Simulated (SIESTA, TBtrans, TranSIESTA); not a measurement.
# point contact of two Rh(111) tips, apexes (Rh and Rh) 2.71 Å apart as built, 3 x 3 cell (relaxed at zero bias, lead layers held): electron transport, part 2 of 4

The experiment to be met: low-temperature conductance histograms of Rh, Pd, Ir and Pt show a single peak, centred between 1.5 and 2.5 G0, taken as a one-atom contact (Quantum properties of atomic-sized conductors (review, 2002), arXiv cond-mat/0208239). Which level of theory is enough for the transmission of point contact of two Rh(111) tips, apexes (Rh and Rh) 2.71 Å apart as built, 3 x 3 cell (relaxed at zero bias, lead layers held)? The current runs along the third cell vector; the first and last atoms are layers of the leads.

SIESTA 5.4.2, TBtrans 5.4.2 and TranSIESTA 5.4.2; PBE, numerical atomic orbitals (SZP), PseudoDojo norm-conserving files converted to PSML; other levels are named step by step (the session's first sound run).

So far. Step 2 (Relaxation with the leads held): The path lists 9 of the run's 10 geometries; the energy of the last one is missing from the table. From the first geometry to the last the energy changes by -0.417 eV. Step 3 (One principal layer of the lead): SIESTA lists orbital radii in bohr. The longest on the lead's atoms, 7.30 bohr, is 3.86 Å, so two such orbitals overlap up to 7.72 Å; the nearest atoms of layers two apart are 8.98 Å apart.

### Step 4. Self-consistent junction, 0 V, case PBE, SZP, periodic

This step: PBE, numerical atomic orbitals (SZP), PseudoDojo norm-conserving files converted to PSML; periodic run of the junction (SIESTA 5.4.2).

System of this step: point contact of two Rh(111) tips, apexes (Rh and Rh) 2.71 Å apart as built, 3 x 3 cell as built, then relaxed. The cell holds 71 atoms: 71 Rh. Cell: a = 8.125 Å, b = 8.125 Å, c = 24.601 Å, α = 90.0°, β = 90.0°, γ = 60.0°. Regions: left electrode layer, 27 atoms (27 Rh); scattering region, 17 atoms (17 Rh); right electrode layer, 27 atoms (27 Rh). The structure's axis is c.

The junction runs as a periodic cell, and its Hamiltonian is saved for the transmission.

DEV.fdf

```
SystemLabel DEV
NumberOfAtoms 71
NumberOfSpecies 1
%block ChemicalSpeciesLabel
  1 45 Rh
%endblock ChemicalSpeciesLabel
LatticeConstant 1.0 Ang
%block LatticeVectors
  8.124657 0.000000 0.000000
  4.062328 7.036159 0.000000
  0.000000 0.000000 24.601390
%endblock LatticeVectors
AtomicCoordinatesFormat Ang
%block AtomicCoordinatesAndAtomicSpecies
  0.000000 0.000000 1.105626 1
  1.354109 2.345386 1.105626 1
  2.708219 4.690773 1.105626 1
  2.708219 0.000000 1.105626 1
  4.062328 2.345386 1.105626 1
  5.416438 4.690773 1.105626 1
  5.416438 0.000000 1.105626 1
  6.770547 2.345386 1.105626 1
  8.124657 4.690773 1.105626 1
  1.354109 0.781795 3.316877 1
  2.708219 3.127182 3.316877 1
  4.062328 5.472568 3.316877 1
  4.062328 0.781795 3.316877 1
  5.416438 3.127182 3.316877 1
  6.770547 5.472568 3.316877 1
  6.770547 0.781795 3.316877 1
  8.124657 3.127182 3.316877 1
  9.478766 5.472568 3.316877 1
  2.708219 1.563591 5.528129 1
  4.062328 3.908977 5.528129 1
  5.416438 6.254364 5.528129 1
  5.416438 1.563591 5.528129 1
  6.770547 3.908977 5.528129 1
  8.124657 6.254364 5.528129 1
  8.124657 1.563591 5.528129 1
  9.478766 3.908977 5.528129 1
  10.832876 6.254364 5.528129 1
  5.413111 4.621130 7.675676 1
  4.117959 2.377505 7.674511 1
  6.708571 2.377327 7.675676 1
  5.416262 3.127081 9.788318 1
  5.416031 3.126947 12.604650 1
  5.415208 4.625117 14.720507 1
  4.118498 2.377816 14.719680 1
  6.713074 2.377149 14.720506 1
  2.708219 1.563591 16.862010 1
  4.062328 3.908977 16.862010 1
  5.416438 6.254364 16.862010 1
  5.416438 1.563591 16.862010 1
  6.770547 3.908977 16.862010 1
  8.124657 6.254364 16.862010 1
  8.124657 1.563591 16.862010 1
  9.478766 3.908977 16.862010 1
  10.832876 6.254364 16.862010 1
  0.000000 0.000000 19.073261 1
  1.354109 2.345386 19.073261 1
  2.708219 4.690773 19.073261 1
  2.708219 0.000000 19.073261 1
  4.062328 2.345386 19.073261 1
  5.416438 4.690773 19.073261 1
  5.416438 0.000000 19.073261 1
  6.770547 2.345386 19.073261 1
  8.124657 4.690773 19.073261 1
  1.354109 0.781795 21.284513 1
  2.708219 3.127182 21.284513 1
  4.062328 5.472568 21.284513 1
  4.062328 0.781795 21.284513 1
  5.416438 3.127182 21.284513 1
  6.770547 5.472568 21.284513 1
  6.770547 0.781795 21.284513 1
  8.124657 3.127182 21.284513 1
  9.478766 5.472568 21.284513 1
  2.708219 1.563591 23.495764 1
  4.062328 3.908977 23.495764 1
  5.416438 6.254364 23.495764 1
  5.416438 1.563591 23.495764 1
  6.770547 3.908977 23.495764 1
  8.124657 6.254364 23.495764 1
  8.124657 1.563591 23.495764 1
  9.478766 3.908977 23.495764 1
  10.832876 6.254364 23.495764 1
%endblock AtomicCoordinatesAndAtomicSpecies
XC.Functional GGA
XC.Authors PBE
PAO.BasisSize SZP
PAO.EnergyShift 0.01 Ry
PAO.SplitNorm 0.15
Mesh.Cutoff 300 Ry
ElectronicTemperature 300 K
Spin non-polarized
MaxSCFIterations 200
SCF.MustConverge true
SCF.DM.Tolerance 0.0001
SCF.H.Tolerance 0.001 eV
SCF.Mixer.Method Pulay
SCF.Mixer.Weight 0.05
SCF.Mixer.History 10
WriteMullikenPop 1
%block kgrid.MonkhorstPack
  4 0 0 0.0
  0 4 0 0.0
  0 0 2 0.0
%endblock kgrid.MonkhorstPack
%block TS.Elecs
  Left
  Right
%endblock TS.Elecs
%block TS.Elec.Left
  HS ELEC.TSHS
  chemical-potential Left
  semi-inf-direction -A3
  electrode-position 1
  bulk false
  Eta 0.0001 eV
  Out-of-core true
  tbt.Out-of-core false
%endblock TS.Elec.Left
%block TS.Elec.Right
  HS ELEC.TSHS
  chemical-potential Right
  semi-inf-direction +A3
  electrode-position end -1
  bulk false
  Eta 0.0001 eV
  Out-of-core true
  tbt.Out-of-core false
%endblock TS.Elec.Right
%block TS.ChemPots
  Left
  Right
%endblock TS.ChemPots
%block TS.ChemPot.Left
  mu V/2
  contour.eq
    begin
      C-Left
      T-Left
    end
%endblock TS.ChemPot.Left
%block TS.Contour.C-Left
  part circle
  from -100.0 eV + V/2 to -10 kT + V/2
  points 40
  method g-legendre
%endblock TS.Contour.C-Left
%block TS.Contour.T-Left
  part tail
  from prev to inf
  points 10
  method g-fermi
%endblock TS.Contour.T-Left
%block TS.ChemPot.Right
  mu -V/2
  contour.eq
    begin
      C-Right
      T-Right
    end
%endblock TS.ChemPot.Right
%block TS.Contour.C-Right
  part circle
  from -100.0 eV - V/2 to -10 kT - V/2
  points 40
  method g-legendre
%endblock TS.Contour.C-Right
%block TS.Contour.T-Right
  part tail
  from prev to inf
  points 10
  method g-fermi
%endblock TS.Contour.T-Right
TS.Elecs.Neglect.Principal true
TS.Contours.Eq.Pole 2.5 eV
%block TS.Contours.nEq
  neq
%endblock TS.Contours.nEq
%block TS.Contour.nEq.neq
  part line
  from -|V|/2 - 5 kT to |V|/2 + 5 kT
  delta 0.02 eV
  method mid-rule
%endblock TS.Contour.nEq.neq
SaveElectrostaticPotential true
DM.UseSaveDM true
SolutionMethod diagon
TS.HS.Save true
```

On the command line:

```sh
> OMP_NUM_THREADS=1 mpirun -n 8 siesta DEV.fdf > periodic.scf0.out
```

Log:

```text
[set-up: chosen lines alone; mixer, timer, moment and ruler lines and repeats of a warning are left out throughout]
                           *  WELCOME TO SIESTA  *
reinit: Reading from file DEV.fdf
reinit: System Label: DEV
Semicore shell(s) with  8 electrons included in the valence for Rh
# WARNING: This information might be incomplete!
siesta: System type = bulk
initatomlists: Number of atoms, orbitals, and projectors:     71   923  1278
redata: Spin configuration                          = none
redata: Mesh Cutoff                                 =   300.0000 Ry
redata: Max. number of SCF Iter                     =      200
Total number of electrons:  1207.000000
siesta: k-grid: Number of k-points = 23
Attempting to read DM from file... Failed...
InitMesh: MESH = 80 x 80 x 270 = 1728000
InitMesh: Mesh cutoff (required, used) =   300.000   332.897 Ry
[...]
iscf     Eharris(eV)        E_KS(eV)     FreeEng(eV)     dDmax    Ef(eV) dHmax(eV)
   scf:    1  -224376.689680  -225856.588149  -225856.748705  0.543313 -0.904286 67.890356
   scf:    2  -168749.961562  -209104.808430  -209104.966499  1.756359 -1.700117416.141405
   scf:    3  -224253.687872  -226297.219812  -226297.399204  1.608480 -1.369150 37.128137
   scf:    4  -225994.681159  -226283.721233  -226283.902879  0.118674 -1.409407 38.687522
   scf:    5  -226389.180706  -226392.376019  -226392.556000  0.154906 -1.557187 19.800864
   scf:    6  -226464.883708  -226460.173523  -226460.370116  0.224731 -2.426067 14.883285
   scf:    7  -226479.908977  -226476.320852  -226476.516885  0.201806 -2.676881  5.487135
   scf:    8  -226492.659555  -226487.578356  -226487.792973  0.102365 -3.284909  4.520465
   scf:    9  -226488.599311  -226489.769428  -226489.989055  0.059702 -3.378006  3.120529
   scf:   10  -226484.584746  -226488.868574  -226489.097954  0.092468 -3.536995  6.245910
   scf:   11  -226494.262400  -226494.138441  -226494.367606  0.106499 -3.567330  1.667008
   scf:   12  -226495.498240  -226495.042894  -226495.276928  0.036309 -3.590111  0.847455
   scf:   13  -226495.163172  -226495.159321  -226495.395760  0.016410 -3.606294  0.504941
   scf:   14  -226495.172802  -226495.173390  -226495.410444  0.005655 -3.609196  0.135559
   scf:   15  -226495.176271  -226495.175091  -226495.412317  0.001273 -3.608688  0.109794
   scf:   16  -226495.178851  -226495.177128  -226495.414569  0.001343 -3.608802  0.106832
   scf:   17  -226495.181982  -226495.179794  -226495.417635  0.001967 -3.607761  0.119869
   scf:   18  -226495.182691  -226495.181530  -226495.419672  0.002742 -3.606495  0.045484
   scf:   19  -226495.182248  -226495.182077  -226495.420639  0.001914 -3.606034  0.036817
   scf:   20  -226495.182210  -226495.182188  -226495.420822  0.000641 -3.605118  0.034149
   scf:   21  -226495.182299  -226495.182257  -226495.420914  0.000260 -3.604745  0.033437
   scf:   22  -226495.182327  -226495.182331  -226495.420975  0.000263 -3.604589  0.017817
   scf:   23  -226495.182495  -226495.182438  -226495.421153  0.000796 -3.603456  0.014263
   scf:   24  -226495.182506  -226495.182480  -226495.421216  0.000493 -3.602702  0.005002
   scf:   25  -226495.182484  -226495.182483  -226495.421224  0.000158 -3.602541  0.004775
   scf:   26  -226495.182486  -226495.182485  -226495.421227  0.000038 -3.602546  0.003228
   scf:   27  -226495.182482  -226495.182484  -226495.421230  0.000041 -3.602668  0.004046
   scf:   28  -226495.182479  -226495.182482  -226495.421235  0.000062 -3.602660  0.001664
   scf:   29  -226495.182474  -226495.182478  -226495.421237  0.000080 -3.602801  0.001257
   scf:   30  -226495.182476  -226495.182477  -226495.421238  0.000024 -3.602828  0.000949
SCF Convergence by DM+H criterion
max |DM_out - DM_in|         :     0.0000236014
max |H_out - H_in|      (eV) :     0.0009493743
SCF cycle converged after 30 iterations
[...]
siesta: E_KS(eV) =          -226495.1825
[...]
Max    0.631946    constrained
[...]
siesta: Final energy (eV):
siesta:  Band Struct. =  -37137.873872
siesta:       Kinetic =   74960.231422
siesta:       Hartree =  392920.105410
siesta:         Edftu =       0.000000
siesta:       Eso     =       0.000000
siesta:    Ext. field =       0.000000
siesta:         Exch. =  -34333.227991
siesta:         Corr. =   -2169.971712
siesta:     Bulk bias =       0.000000
siesta:   Exch.-corr. =  -36503.199703
siesta:  Ion-electron = -867686.180204
siesta:       Ion-ion =  209813.860598
siesta:       Ekinion =       0.000000
siesta: D3 dispersion =       0.000000
siesta:         Total = -226495.182477
siesta:         Fermi =      -3.602828
[...]
WARNING: BASIS_ENTHALPY and BASIS_HARRIS_ENTHALPY files are deprecated. They will be removed in future releases.
[...]
dhscf: Vacuum level (max, mean) =    1.168163    1.006874 eV
[...]
Job completed
Job completed
```

It took 16 min on 8 MPI ranks of Arm Neoverse N1, shared host; peak memory 2.2 GiB.

Numbers from this step:

```yaml
free_energy: -226495.4212 eV
fermi_energy: -3.603 eV
orbitals: 923
```

This run is periodic; the leads' self-energies come in only at the next step. The largest force on an atom between the electrode layers is 0.63 eV/Å; atoms there that the relaxation held count too.

### Step 5. T(E) at 0 V, case PBE, SZP, periodic

This step: PBE, numerical atomic orbitals (SZP), PseudoDojo norm-conserving files converted to PSML; Hamiltonian of the periodic cell between leads' self-energies (TBtrans 5.4.2).

With the Hamiltonian fixed, the transmission follows on an energy grid along the real axis; no further self-consistency is needed.

TBT.fdf

```
TS.Voltage 0 eV
TBT.HS DEV.TSHS
%block TBT.k
  4 0 0 0.0
  0 4 0 0.0
  0 0 1 0.0
%endblock TBT.k
%block TBT.Contour.line
  from -1.02 eV to 1.02 eV
  delta 0.04 eV
  method mid-rule
%endblock TBT.Contour.line
TBT.T.Bulk true
TBT.DOS.Gf true
TBT.T.Eig 5
TBT.Elecs.Eta 0.0001 eV
%include DEV.fdf
```

On the command line:

```sh
> OMP_NUM_THREADS=1 mpirun -n 8 tbtrans TBT.fdf > periodic.tbt0.out
```

Log:

```text
[set-up: chosen lines alone; mixer, timer, moment and ruler lines and repeats of a warning are left out throughout]
                           *  WELCOME TO TBtrans  *
reinit: Reading from file TBT.fdf
reinit: System Label: DEV
tbt: Number of transport k-points = 10
tbt: Electronic temperature (reference)             =  300.0000 K
tbt: No applied bias
tbt:           >> Electrodes <<
tbt: >> Left
tbt:   Chemical shift                               =    0.000000 eV
tbt:   Electronic temperature                       =  300.000000 K
tbt:   Electrode self-energy imaginary Eta          =  0.1000E-03 eV
tbt: >> Right
tbt:   Chemical shift                               =    0.000000 eV
tbt:   Electronic temperature                       =  300.000000 K
tbt:   Electrode self-energy imaginary Eta          =  0.1000E-03 eV
ts:              >> TBtrans contour <<
 Left principal cell is perfect!
 Right principal cell is perfect!
Region (17): [A]-device
  [ 28 -- 44 ]
  [ 1 -- 27 ]
  [ 28 -- 32 ]
  [ 45 -- 71 ]
  [ 32 -- 44 ]
Region (2): [TRI] device region
tbt: [memory] sum of electrode and sparse: 34.140 MB
tbt: Estimated file size of DEV.TBT.nc: 1.822 MB
[...]
Currents (ensure entire Fermi function window):
Left -> Right, V [V] / I [A]:  0.00000     V /  0.00000     A
Left -> Right, V [V] / P [W]:  0.00000     V /  0.00000     W
```

It took 8.2 min on 8 MPI ranks; peak memory 0.85 GiB.

This step gave:

```
transmission at the Fermi level : 1.798
open channels of the lead       : 14.62
conductance                     : 1.893 G₀
```

One spin. The transmission by energy, zero at the Fermi level:

energy (eV), transmission and a bar from the least value:
```
   -1.000       1.08 ##
   -0.920       0.94 
   -0.800       0.99 #
   -0.720       1.16 ###
   -0.600       1.58 ##########
   -0.520       2.46 #######################
   -0.440       2.94 ##############################
   -0.320       2.77 ###########################
   -0.240       2.49 #######################
   -0.160       1.99 ################
   -0.040       1.80 #############
    0.000       1.80 #############
    0.040       1.96 ###############
    0.160       2.33 #####################
    0.240       2.68 ##########################
    0.320       2.43 ######################
    0.440       2.00 ################
    0.520       2.46 #######################
    0.600       1.40 #######
    0.720       1.10 ##
    0.800       1.04 ##
    0.920       1.00 #
    1.000       0.99 #
```

At the mean Fermi level; k in fractions of b1, b2. Transmission by k:

| k1 | k2 | weight | t |
| --- | --- | --- | --- |
| -0.25 | -9.33e-18 | 0.125 | 2.087 |
| 0 | 0 | 0.0625 | 1.671 |
| 0.5 | 1.87e-17 | 0.0625 | 2.031 |
| -0.25 | 0.25 | 0.125 | 1.41 |
| 0 | 0.25 | 0.125 | 2.087 |
| 0.25 | 0.25 | 0.125 | 2.084 |
| 0.5 | 0.25 | 0.125 | 1.417 |
| -0.25 | 0.5 | 0.125 | 1.417 |
| 0 | 0.5 | 0.0625 | 2.031 |
| 0.5 | 0.5 | 0.0625 | 2.032 |

One spin. Table of open channels of the lead by energy, zero at the Fermi level:

| energy (eV) | open channels of the lead |
| --- | --- |
| -1.000 | 17.7 |
| -0.920 | 16.5 |
| -0.800 | 15.7 |
| -0.720 | 14.2 |
| -0.600 | 15.7 |
| -0.520 | 15.7 |
| -0.440 | 17.6 |
| -0.320 | 16.9 |
| -0.240 | 15.7 |
| -0.160 | 16.1 |
| -0.040 | 15.4 |
| 0.000 | 14.6 |
| 0.040 | 15.4 |
| 0.160 | 18.4 |
| 0.240 | 18.7 |
| 0.320 | 17.2 |
| 0.440 | 16.1 |
| 0.520 | 15.8 |
| 0.600 | 10.9 |
| 0.720 | 8.30 |
| 0.800 | 6.43 |
| 0.920 | 5.06 |
| 1.000 | 5.06 |

The eigenchannel transmission by energy, zero at the Fermi level:

| energy (eV) | channel 1 | channel 2 | channel 3 | channel 4 | channel 5 |
| --- | --- | --- | --- | --- | --- |
| -1.000 | 0.685 | 0.266 | 0.104 | 0.0199 | 0.00523 |
| -0.920 | 0.624 | 0.210 | 0.0667 | 0.0253 | 0.00786 |
| -0.800 | 0.610 | 0.216 | 0.114 | 0.0355 | 0.00951 |
| -0.680 | 0.795 | 0.251 | 0.151 | 0.0657 | 0.00645 |
| -0.600 | 0.756 | 0.395 | 0.267 | 0.138 | 0.0180 |
| -0.520 | 0.830 | 0.708 | 0.532 | 0.348 | 0.0341 |
| -0.400 | 0.981 | 0.789 | 0.685 | 0.371 | 0.0444 |
| -0.280 | 0.949 | 0.853 | 0.661 | 0.226 | 0.0376 |
| -0.200 | 0.931 | 0.594 | 0.481 | 0.130 | 0.0307 |
| -0.120 | 0.928 | 0.493 | 0.400 | 0.0553 | 0.0175 |
| 0.000 | 0.904 | 0.531 | 0.329 | 0.0245 | 0.00578 |
| 0.120 | 0.946 | 0.851 | 0.540 | 0.0133 | 0.00425 |
| 0.200 | 0.955 | 0.901 | 0.554 | 0.0127 | 0.00396 |
| 0.280 | 0.988 | 0.805 | 0.606 | 0.00906 | 0.00288 |
| 0.400 | 0.963 | 0.792 | 0.336 | 0.00660 | 0.00377 |
| 0.520 | 0.949 | 0.849 | 0.657 | 0.00347 | 0.00196 |
| 0.600 | 0.910 | 0.312 | 0.172 | 0.00138 | 4.7e-4 |
| 0.680 | 0.930 | 0.167 | 0.0614 | 9.4e-4 | 2.0e-4 |
| 0.800 | 0.945 | 0.0787 | 0.0169 | 6.7e-4 | 1.3e-5 |
| 0.920 | 0.932 | 0.0491 | 0.0166 | 9.8e-5 | 1.8e-6 |
| 1.000 | 0.930 | 0.0449 | 0.0166 | 5.3e-5 | 1.0e-6 |

The conductance is 1.89 G0. The largest eigenchannels at the Fermi level pass 0.90, 0.53, 0.33 and 0.024 (means over the transverse mesh). By hand: With G0 = 2e²/h = 77.48 µS, G = 1.89 × 77.48 µS = 147 µS, a resistance of 6.82 kΩ a cell.

### Step 6. Self-consistent junction, 0 V, case basis SZ

This step: PBE, numerical atomic orbitals (SZ), PseudoDojo norm-conserving files converted to PSML; periodic run of the junction (SIESTA 5.4.2).

Changed here: basis SZ. A smaller basis is cheaper as a rule and a larger one more complete; the conductance shows what that is worth. The electrode was run again at this level first.

Edit DEV.fdf of step 4 so:

```diff
@@ -88,3 +88,3 @@
 XC.Authors PBE
-PAO.BasisSize SZP
+PAO.BasisSize SZ
 PAO.EnergyShift 0.01 Ry
```

On the command line:

```sh
> OMP_NUM_THREADS=1 mpirun -n 8 siesta DEV.fdf > sz.scf0.out
```

Log:

```text
[...]
initatomlists: Number of atoms, orbitals, and projectors:     71   710  1278
siesta: k-grid: Number of k-points = 23
Attempting to read DM from file... Failed...
InitMesh: MESH = 80 x 80 x 270 = 1728000
[...]
iscf     Eharris(eV)        E_KS(eV)     FreeEng(eV)     dDmax    Ef(eV) dHmax(eV)
[...]
scf:   28  -226341.484232  -226341.484246  -226341.737752  0.000084 -1.738173  0.003173
   scf:   29  -226341.484200  -226341.484224  -226341.737755  0.000158 -1.737825  0.003329
   scf:   30  -226341.484204  -226341.484215  -226341.737757  0.000181 -1.737947  0.002326
   scf:   31  -226341.484169  -226341.484192  -226341.737757  0.000093 -1.737799  0.000755
[...]
SCF Convergence by DM+H criterion
max |DM_out - DM_in|         :     0.0000934064
max |H_out - H_in|      (eV) :     0.0007545487
SCF cycle converged after 31 iterations
siesta:         Total = -226341.484192
siesta:         Fermi =      -1.737799
dhscf: Vacuum level (max, mean) =    0.721370    0.671485 eV
Job completed
```

The job ended after 9.1 min (8 MPI ranks; peak memory 1.8 GiB).

### Step 7. Transmission at zero bias, case basis SZ

This step: PBE, numerical atomic orbitals (SZ), PseudoDojo norm-conserving files converted to PSML; Hamiltonian of the periodic cell between leads' self-energies (TBtrans 5.4.2).

TBT.fdf is that of step 5.

On the command line:

```sh
> OMP_NUM_THREADS=1 mpirun -n 8 tbtrans TBT.fdf > sz.tbt0.out
```

Log:

```text
[set-up: chosen lines alone; mixer, timer, moment and ruler lines and repeats of a warning are left out throughout]
                           *  WELCOME TO TBtrans  *
reinit: Reading from file TBT.fdf
reinit: System Label: DEV
tbt: Number of transport k-points = 10
tbt: Electronic temperature (reference)             =  300.0000 K
tbt: No applied bias
tbt:           >> Electrodes <<
tbt: >> Left
tbt:   Chemical shift                               =    0.000000 eV
tbt:   Electronic temperature                       =  300.000000 K
[...]
tbt:   Electronic temperature                       =  300.000000 K
tbt:   Electrode self-energy imaginary Eta          =  0.1000E-03 eV
ts:              >> TBtrans contour <<
 Left principal cell is perfect!
 Right principal cell is perfect!
Region (17): [A]-device
  [ 28 -- 44 ]
  [ 1 -- 27 ]
  [ 28 -- 32 ]
  [ 45 -- 71 ]
  [ 32 -- 44 ]
Region (2): [TRI] device region
tbt: [memory] sum of electrode and sparse: 16.448 MB
tbt: Estimated file size of DEV.TBT.nc: 1.406 MB
[...]
Currents (ensure entire Fermi function window):
Left -> Right, V [V] / I [A]:  0.00000     V /  0.00000     A
Left -> Right, V [V] / P [W]:  0.00000     V /  0.00000     W
```

Elapsed: 3.9 min, on 8 MPI ranks; peak memory 0.58 GiB.

One spin. The transmission by energy, zero at the Fermi level:

energy (eV), transmission and a bar from the least value:
```
   -1.000       1.56 #########
   -0.920       1.43 #######
   -0.800       1.64 ##########
   -0.720       1.57 #########
   -0.600       1.68 ###########
   -0.520       2.47 #######################
   -0.440       2.95 ##############################
   -0.320       2.81 ############################
   -0.240       2.29 ####################
   -0.160       1.77 ############
   -0.040       1.59 #########
    0.000       1.71 ###########
    0.040       1.92 ##############
    0.160       2.20 ###################
    0.200       2.74 ###########################
    0.240       2.70 ##########################
    0.320       2.46 ######################
    0.440       2.44 ######################
    0.520       1.49 ########
    0.600       1.16 ###
    0.720       1.08 #
    0.800       1.04 #
    0.920       1.00 
    1.000       0.98
```

The conductance is 1.73 G0, 8.4 % under that of the case PBE, SZP, periodic. The largest eigenchannels at the Fermi level pass 0.98, 0.54, 0.15 and 0.021 (means over the transverse mesh).

(Continued in part 3 of 4.)

[Logs are printed without paths, hosts, clocks, repeated set-up lines and the standing remarks that a program may print on its own settings, such as how far it seeks lower states.]

[Hosts, paths, dates, database ids (printed as entryN), source tags and the programs' standing remarks are cut or masked in the printed files.]

[The hand estimate by Mott's formula is printed only where it lies within 25 % of the full integral.]
